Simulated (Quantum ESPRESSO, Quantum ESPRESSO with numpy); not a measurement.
# ZnO (zincite): band edges against volume, part 3 of 3

How do the gap and the masses of ZnO (zincite) follow its volume? The cell was relaxed beforehand at this level; its volume lies 3.4 % over that of the starting entry.

Quantum ESPRESSO 7.5; DFT PBE, scalar-relativistic, plane waves, PseudoDojo norm-conserving pseudopotentials, table sr-pbe-0.4.1-standard.

So far, gap (eV): step 4 (band edges, V/V0 = 1) 0.812; step 8 (cell volume +2.0 %) 0.778; step 10 (cell volume -4.0 %) 0.882; step 12 (cell volume +4.0 %) 0.744; step 14 (cell volume -6.0 %) 0.917.

## (16) Band edges, V/V0 = 1.06

bands.in reads:

```
 &control
  verbosity = 'high'
    calculation='bands',
    prefix='x',
    outdir='./tmp',
    pseudo_dir='./pseudo',
 /
 &system
  nbnd = 36
    ibrav=0,
    nat=4,
    ntyp=2,
    ecutwfc=84.0,
    occupations='smearing',
    smearing='gaussian',
    degauss=0.001,
 /
 &electrons
  diago_full_acc = .true.
  diago_thr_init = 1.0d-9
    conv_thr=1.0d-10,
    mixing_beta=0.7,
    electron_maxstep=100,
 /
  ATOMIC_SPECIES
 Zn     65.3800  Zn.upf
 O      15.9990  O.upf
CELL_PARAMETERS angstrom
     3.342223054    0.000000000    0.000000000
    -1.671111528    2.894450071    0.000000000
     0.000000000    0.000000000    5.394702274
ATOMIC_POSITIONS crystal
 Zn     0.333333333   0.666666667   0.499778051
 Zn     0.666666667   0.333333333  -0.000221949
 O      0.666666667   0.333333333   0.379231949
 O      0.333333333   0.666666667   0.879231949
K_POINTS crystal
 106
   0.000000000  0.000000000  0.000000000 1
   0.004255451 -0.002127725  0.000000000 1
   0.000000000  0.003685328  0.000000000 1
   0.000000000  0.000000000  0.006868748 1
   0.003009058  0.001101392  0.000000000 1
   0.003009058 -0.004110450  0.000000000 1
   0.003009058 -0.001504529  0.004856938 1
   0.003009058 -0.001504529 -0.004856938 1
      [... 98 more points cut here ...]
```

The run is started by

```
$ OMP_NUM_THREADS=1 mpirun -n 4 pw.x -nk 4 -in bands.in > bands.out
```

Output:

```text
[banner, memory and clock lines left out]
Program PWSCF v.7.5

     Atomic positions and unit cell read from directory:
     ./tmp/x.save/
     Atomic positions from file used, from input discarded

     Message from routine setup:
     using ibrav=0 with symmetry is DISCOURAGED, use correct ibrav instead

     G-vector sticks info

     bravais-lattice index     =            0
     lattice parameter (alat)  =       6.3235  a.u.
     unit-cell volume          =     352.1807 (a.u.)^3
     number of atoms/cell      =            4
     number of atomic types    =            2
[...]
21.7706  21.7719  24.3012  25.8275

          k = 0.0000 0.0000 0.0043 (  4619 PWs)   bands (ev):

  -115.2251-115.2251 -69.4034 -69.4016 -69.4000 -69.4000 -69.3996 -69.3996
[...]
21.7715  21.7715  24.3017  25.8294

     [... levels at further points cut ...]
          k = 0.0092-0.0092-0.0092 (  4610 PWs)   bands (ev):

  -115.2251-115.2251 -69.4034 -69.4016 -69.4000 -69.4000 -69.3996 -69.3996
[...]
3.7195   3.7197   3.8865   3.8873   4.1756   7.4834   7.4864   8.0976
     8.1545   8.1672   8.9054  13.1133  16.0833  20.6519  20.6691  21.6191
    21.7598  21.7720  24.3048  25.8182

     XML data file, pseudopotentials, collected wavefunctions
```

Run time: 37 s. Hardware: 4 MPI ranks of Arm Neoverse V1, shared host; peak memory 0.19 GiB; 2.5 min of CPU time.

Principal masses from central differences at 0.008 and 0.03 1/Å; none where several bands meet, where no mass tensor could be fitted or where the gap at the point is too small for a parabola; 0.04 and 0.08 1/Å away from Γ, extrapolated to zero step, since the plane-wave count jumps with k. Band extrema:

| band | point | k1 | k2 | k3 | valleys in the zone | degeneracy | E - E_VBM (eV) | direct gap there (eV) | m1 (m_e) | m2 (m_e) | m3 (m_e) | DOS mass of one valley (m_e) | conductivity mass (m_e) | non-parabolicity (1/eV) |
| --- | --- | --- | --- | --- | --- | --- | --- | --- | --- | --- | --- | --- | --- | --- |
| conduction | Γ | 0 | 0 | 0 | 1 | 1 | 0.7112 | 0.7112 | 0.129 | 0.129 | 0.129 | 0.129 | 0.129 | - |
| valence | Γ | 0 | 0 | 0 | 1 | 2 | 0 | 0.7112 | - | - | - | - | - | - |

The gap is 0.711 eV, -100 meV against the first member of the series.

## (17) Cell, V/V0 = 0.91

The cell differs from the one that the last finished run ended in (a 3.342 → 3.180 Å, b 3.342 → 3.180 Å, c 5.395 → 5.115 Å).

relax.in reads:

```
 &control
    calculation='vc-relax',
    prefix='x',
    outdir='./tmp',
    pseudo_dir='./pseudo',
    tprnfor=.true.,
    tstress=.true.,
    forc_conv_thr=1.5d-04,
    etot_conv_thr=1.0d-06,
    nstep=40,
 /
 &system
    ibrav=0,
    nat=4,
    ntyp=2,
    ecutwfc=84.0,
    occupations='smearing',
    smearing='gaussian',
    degauss=0.001,
 /
 &electrons
    conv_thr=1.0d-10,
    mixing_beta=0.7,
    electron_maxstep=100,
 /
 &ions
 /
 &cell
    press_conv_thr=0.1,
    cell_dofree='shape',
 /
ATOMIC_SPECIES
 Zn     65.3800  Zn.upf
 O      15.9990  O.upf
CELL_PARAMETERS angstrom
     3.180341382    0.000000000    0.000000000
    -1.590170691    2.754256430    0.000000000
     0.000000000    0.000000000    5.114773301
ATOMIC_POSITIONS crystal
 Zn     0.333333333   0.666666667   0.499441738
 Zn     0.666666667   0.333333333  -0.000558262
 O      0.666666667   0.333333333   0.379568262
 O      0.333333333   0.666666667   0.879568262
K_POINTS automatic
 9 9 4 0 0 0
```

The run is started by

```
$ OMP_NUM_THREADS=1 mpirun -n 4 pw.x -nk 4 -in relax.in > relax.out
```

Output:

```text
[banner, memory and clock lines left out]
Program PWSCF v.7.5

     Message from routine setup:
     using ibrav=0 with symmetry is DISCOURAGED, use correct ibrav instead

     G-vector sticks info

     bravais-lattice index     =            0
     lattice parameter (alat)  =       6.0100  a.u.
     unit-cell volume          =     302.3438 (a.u.)^3
     number of atoms/cell      =            4
     number of atomic types    =            2
[...]
atom    4 type  2   force =     0.00000000    0.00000000   -0.00000041

     Total force =     0.000001     Total SCF correction =     0.000000

     Computing stress (Cartesian axis) and pressure

          total   stress  (Ry/bohr**3)                   (kbar)     P=      155.03
[...]
-0.00000000   0.00105402   0.00000000           -0.00      155.05        0.00
  -0.00000000  -0.00000000   0.00105356           -0.00       -0.00      154.98

     XML data file, charge density, pseudopotentials, collected wavefunctions
[key lines of the parts left out:]
!    total energy              =    -902.40485653 Ry
the Fermi energy is    11.5279 ev
convergence has been achieved in  13 iterations
```

It took 2.1 min on 4 MPI ranks; peak memory 0.19 GiB.

The pressure is 15.50 GPa.

## (18) Band edges, V/V0 = 0.91

bands.in reads:

```
 &control
  verbosity = 'high'
    calculation='bands',
    prefix='x',
    outdir='./tmp',
    pseudo_dir='./pseudo',
 /
 &system
  nbnd = 36
    ibrav=0,
    nat=4,
    ntyp=2,
    ecutwfc=84.0,
    occupations='smearing',
    smearing='gaussian',
    degauss=0.001,
 /
 &electrons
  diago_full_acc = .true.
  diago_thr_init = 1.0d-9
    conv_thr=1.0d-10,
    mixing_beta=0.7,
    electron_maxstep=100,
 /
  ATOMIC_SPECIES
 Zn     65.3800  Zn.upf
 O      15.9990  O.upf
CELL_PARAMETERS angstrom
     3.188990873    0.000000000    0.000000000
    -1.594495436    2.761747108    0.000000000
     0.000000000    0.000000000    5.087065359
ATOMIC_POSITIONS crystal
 Zn     0.333333333   0.666666667   0.498247956
 Zn     0.666666667   0.333333333  -0.001752044
 O      0.666666667   0.333333333   0.380762044
 O      0.333333333   0.666666667   0.880762044
K_POINTS crystal
 106
   0.000000000  0.000000000  0.000000000 1
   0.004060349 -0.002030175  0.000000000 1
   0.000000000  0.003516366  0.000000000 1
   0.000000000  0.000000000  0.006477053 1
   0.002871101  0.001050896  0.000000000 1
   0.002871101 -0.003921996  0.000000000 1
   0.002871101 -0.001435550  0.004579968 1
   0.002871101 -0.001435550 -0.004579968 1
      [... 98 more points cut here ...]
```

The run is started by

```
$ OMP_NUM_THREADS=1 mpirun -n 4 pw.x -nk 4 -in bands.in > bands.out
```

Output:

```text
[banner, memory and clock lines left out]
Program PWSCF v.7.5

     Atomic positions and unit cell read from directory:
     ./tmp/x.save/
     Atomic positions from file used, from input discarded

     Message from routine setup:
     using ibrav=0 with symmetry is DISCOURAGED, use correct ibrav instead

     G-vector sticks info

     bravais-lattice index     =            0
     lattice parameter (alat)  =       6.0100  a.u.
     unit-cell volume          =     302.3438 (a.u.)^3
     number of atoms/cell      =            4
     number of atomic types    =            2
[...]
25.3550  25.4227  27.6440  29.3785

          k =-0.0000-0.0000 0.0040 (  3959 PWs)   bands (ev):

  -112.7406-112.7403 -66.9434 -66.9389 -66.9359 -66.9359 -66.9351 -66.9351
[...]
25.3544  25.4202  27.6448  29.3808

     [... levels at further points cut ...]
          k = 0.0088-0.0088-0.0088 (  3954 PWs)   bands (ev):

  -112.7406-112.7403 -66.9434 -66.9390 -66.9359 -66.9359 -66.9351 -66.9351
[...]
6.0916   6.0918   6.3370   6.3374   6.6618   9.9236   9.9264  10.6659
    10.7699  10.7803  11.7737  16.2797  19.3129  23.9636  23.9820  25.3428
    25.3552  25.4166  27.6495  29.3663

     XML data file, pseudopotentials, collected wavefunctions
```

Run time: 29 s. Hardware: 4 MPI ranks; peak memory 0.19 GiB.

Principal masses from central differences at 0.008 and 0.03 1/Å; none where several bands meet, where no mass tensor could be fitted or where the gap at the point is too small for a parabola; 0.04 and 0.08 1/Å away from Γ, extrapolated to zero step, since the plane-wave count jumps with k. Band extrema:

| band | point | k1 | k2 | k3 | valleys in the zone | degeneracy | E - E_VBM (eV) | direct gap there (eV) | m1 (m_e) | m2 (m_e) | m3 (m_e) | DOS mass of one valley (m_e) | conductivity mass (m_e) | non-parabolicity (1/eV) |
| --- | --- | --- | --- | --- | --- | --- | --- | --- | --- | --- | --- | --- | --- | --- |
| conduction | Γ | 0 | 0 | 0 | 1 | 1 | 0.9723 | 0.9723 | 0.169 | 0.169 | 0.174 | 0.171 | 0.171 | - |
| valence | Γ | 0 | 0 | 0 | 1 | 2 | 0 | 0.9723 | - | - | - | - | - | - |

The gap is 0.972 eV, +161 meV against the first member of the series.

## (19) Cell, V/V0 = 0.88

The cell differs from the one that the last finished run ended in (a 3.189 → 3.145 Å, b 3.189 → 3.145 Å, c 5.087 → 5.058 Å).

relax.in, as its differences from that of step 17:

```diff
@@ -35,5 +35,5 @@
 CELL_PARAMETERS angstrom
-     3.180341382    0.000000000    0.000000000
-    -1.590170691    2.754256430    0.000000000
-     0.000000000    0.000000000    5.114773301
+     3.145001331    0.000000000    0.000000000
+    -1.572500665    2.723651047    0.000000000
+     0.000000000    0.000000000    5.057937783
 ATOMIC_POSITIONS crystal
```

The run is started by

```
$ OMP_NUM_THREADS=1 mpirun -n 4 pw.x -nk 4 -in relax.in > relax.out
```

Output:

```text
[banner, memory and clock lines left out]
Program PWSCF v.7.5

     Message from routine setup:
     using ibrav=0 with symmetry is DISCOURAGED, use correct ibrav instead

     G-vector sticks info

     bravais-lattice index     =            0
     lattice parameter (alat)  =       5.9432  a.u.
     unit-cell volume          =     292.3764 (a.u.)^3
     number of atoms/cell      =            4
     number of atomic types    =            2
[...]
atom    4 type  2   force =     0.00000000    0.00000000   -0.00000143

     Total force =     0.000003     Total SCF correction =     0.000000

     Computing stress (Cartesian axis) and pressure

          total   stress  (Ry/bohr**3)                   (kbar)     P=      224.33
[...]
0.00000000   0.00152523   0.00000000            0.00      224.37        0.00
  -0.00000000  -0.00000000   0.00152447           -0.00       -0.00      224.26

     XML data file, charge density, pseudopotentials, collected wavefunctions
[key lines of the parts left out:]
!    total energy              =    -902.39204185 Ry
the Fermi energy is    12.2809 ev
convergence has been achieved in  13 iterations
```

It took 2.3 min on 4 MPI ranks; peak memory 0.19 GiB.

The pressure is 22.43 GPa.

## (20) Band edges, V/V0 = 0.88

bands.in reads:

```
 &control
  verbosity = 'high'
    calculation='bands',
    prefix='x',
    outdir='./tmp',
    pseudo_dir='./pseudo',
 /
 &system
  nbnd = 36
    ibrav=0,
    nat=4,
    ntyp=2,
    ecutwfc=84.0,
    occupations='smearing',
    smearing='gaussian',
    degauss=0.001,
 /
 &electrons
  diago_full_acc = .true.
  diago_thr_init = 1.0d-9
    conv_thr=1.0d-10,
    mixing_beta=0.7,
    electron_maxstep=100,
 /
  ATOMIC_SPECIES
 Zn     65.3800  Zn.upf
 O      15.9990  O.upf
CELL_PARAMETERS angstrom
     3.157546080    0.000000000    0.000000000
    -1.578773040    2.734515119    0.000000000
     0.000000000    0.000000000    5.017827826
ATOMIC_POSITIONS crystal
 Zn     0.333333333   0.666666667   0.497597666
 Zn     0.666666667   0.333333333  -0.002402334
 O      0.666666667   0.333333333   0.381412334
 O      0.333333333   0.666666667   0.881412334
K_POINTS crystal
 106
   0.000000000  0.000000000  0.000000000 1
   0.004020313 -0.002010156  0.000000000 1
   0.000000000  0.003481693  0.000000000 1
   0.000000000  0.000000000  0.006388897 1
   0.002842790  0.001040533  0.000000000 1
   0.002842790 -0.003883324  0.000000000 1
   0.002842790 -0.001421395  0.004517632 1
   0.002842790 -0.001421395 -0.004517632 1
      [... 98 more points cut here ...]
```

The run is started by

```
$ OMP_NUM_THREADS=1 mpirun -n 4 pw.x -nk 4 -in bands.in > bands.out
```

Output:

```text
[banner, memory and clock lines left out]
Program PWSCF v.7.5

     Atomic positions and unit cell read from directory:
     ./tmp/x.save/
     Atomic positions from file used, from input discarded

     Message from routine setup:
     using ibrav=0 with symmetry is DISCOURAGED, use correct ibrav instead

     G-vector sticks info

     bravais-lattice index     =            0
     lattice parameter (alat)  =       5.9432  a.u.
     unit-cell volume          =     292.3764 (a.u.)^3
     number of atoms/cell      =            4
     number of atomic types    =            2
[...]
26.1921  26.3424  28.4441  30.2199

          k =-0.0000-0.0000 0.0040 (  3801 PWs)   bands (ev):

  -112.1563-112.1560 -66.3661 -66.3607 -66.3573 -66.3573 -66.3563 -66.3563
[...]
26.1915  26.3398  28.4450  30.2222

     [... levels at further points cut ...]
          k = 0.0087-0.0087-0.0087 (  3796 PWs)   bands (ev):

  -112.1563-112.1560 -66.3660 -66.3607 -66.3573 -66.3573 -66.3563 -66.3563
[...]
6.6459   6.6461   6.9130   6.9134   7.2602  10.5240  10.5268  11.2840
    11.4087  11.4185  12.4678  17.0282  20.0962  24.7344  24.7532  26.1799
    26.1924  26.3365  28.4499  30.2069

     XML data file, pseudopotentials, collected wavefunctions
```

Run time: 29 s. Hardware: 4 MPI ranks; peak memory 0.19 GiB.

Principal masses from central differences at 0.008 and 0.03 1/Å; none where several bands meet, where no mass tensor could be fitted or where the gap at the point is too small for a parabola; 0.04 and 0.08 1/Å away from Γ, extrapolated to zero step, since the plane-wave count jumps with k. Band extrema:

| band | point | k1 | k2 | k3 | valleys in the zone | degeneracy | E - E_VBM (eV) | direct gap there (eV) | m1 (m_e) | m2 (m_e) | m3 (m_e) | DOS mass of one valley (m_e) | conductivity mass (m_e) | non-parabolicity (1/eV) |
| --- | --- | --- | --- | --- | --- | --- | --- | --- | --- | --- | --- | --- | --- | --- |
| conduction | Γ | 0 | 0 | 0 | 1 | 1 | 1.029 | 1.029 | 0.178 | 0.178 | 0.185 | 0.18 | 0.18 | - |
| valence | Γ | 0 | 0 | 0 | 1 | 2 | 0 | 1.029 | - | - | - | - | - | - |

The gap is 1.029 eV, +217 meV against the first member of the series.

## (21) The series

This step: DFT PBE, scalar-relativistic, plane waves, PseudoDojo norm-conserving pseudopotentials, table sr-pbe-0.4.1-standard (Quantum ESPRESSO with numpy post-processing).

Volume imposed, shape and ions relaxed. Series, by row:

| V/V0 | strain of the first free axis | strain of the second free axis | pressure (GPa) | volume (Å³/atom) | gap (eV) | VBM | CBM | electron conductivity mass (m_e) | hole conductivity mass (m_e) | next valence level below the top (eV) |
| --- | --- | --- | --- | --- | --- | --- | --- | --- | --- | --- |
| 0.88 | - | - | 22.43 | 10.83 | 1.029 | Γ | Γ | 0.18 | 1.81 | - |
| 0.91 | - | - | 15.5 | 11.2 | 0.9723 | Γ | Γ | 0.171 | 1.9 | 0.1086 |
| 0.94 | - | - | 9.55 | 11.57 | 0.9175 | Γ | Γ | 0.162 | 1.98 | 0.0932 |
| 0.96 | - | - | 6.05 | 11.82 | 0.8817 | Γ | Γ | 0.156 | 2.04 | 0.0851 |
| 0.98 | - | - | 2.89 | 12.06 | 0.8465 | Γ | Γ | 0.15 | 2.09 | 0.0782 |
| 1 | - | - | 0.04 | 12.31 | 0.8117 | Γ | Γ | 0.145 | 2.14 | 0.0726 |
| 1.02 | - | - | -2.51 | 12.55 | 0.7776 | Γ | Γ | 0.139 | 2.19 | 0.0679 |
| 1.04 | - | - | -4.8 | 12.8 | 0.7441 | Γ | Γ | 0.134 | 2.24 | 0.0637 |
| 1.06 | - | - | -6.84 | 13.05 | 0.7112 | Γ | Γ | 0.129 | 2.29 | 0.0598 |

## (22) Outcome

| Quantity | Value |
| --- | --- |
| V/V0 = 0.88 | gap 1.029 eV, electron conductivity mass 0.18 mₑ, pressure 22.4 GPa |
| V/V0 = 0.91 | gap 0.972 eV, electron conductivity mass 0.171 mₑ, pressure 15.5 GPa |
| V/V0 = 0.94 | gap 0.917 eV, electron conductivity mass 0.162 mₑ, pressure 9.6 GPa |
| V/V0 = 0.96 | gap 0.882 eV, electron conductivity mass 0.156 mₑ, pressure 6.0 GPa |
| V/V0 = 0.98 | gap 0.847 eV, electron conductivity mass 0.15 mₑ, pressure 2.9 GPa |
| V/V0 = 1 | gap 0.812 eV, electron conductivity mass 0.145 mₑ, pressure 0.0 GPa |
| V/V0 = 1.02 | gap 0.778 eV, electron conductivity mass 0.139 mₑ, pressure -2.5 GPa |
| V/V0 = 1.04 | gap 0.744 eV, electron conductivity mass 0.134 mₑ, pressure -4.8 GPa |
| V/V0 = 1.06 | gap 0.711 eV, electron conductivity mass 0.129 mₑ, pressure -6.8 GPa |

A parabola through the 5 volumes nearest rest with the conduction minimum at Γ gives dE_g/dlnV = -1.72 eV at V/V0 = 1, and the pressures give a bulk modulus of 135 GPa there, so the gap moves by 13 meV/GPa. The structure type is kept, and no dislocations or phase changes relieve the strain. Masses in the series are curvatures where the edge is a single band and thermal averages where it is degenerate or crowded, so they are not all alike in kind. Semilocal functionals usually give gaps that are too small, and light masses that are too light along with them.

[Launcher and loader lines and one remark on files are left out of these logs.]

[Logs are printed without paths, hosts, clocks, repeated set-up lines and the standing remarks that a program may print on its own settings, such as how far it seeks lower states.]

[Hosts, paths, dates, database ids (printed as entryN), source tags and the programs' standing remarks are cut or masked in the printed files.]
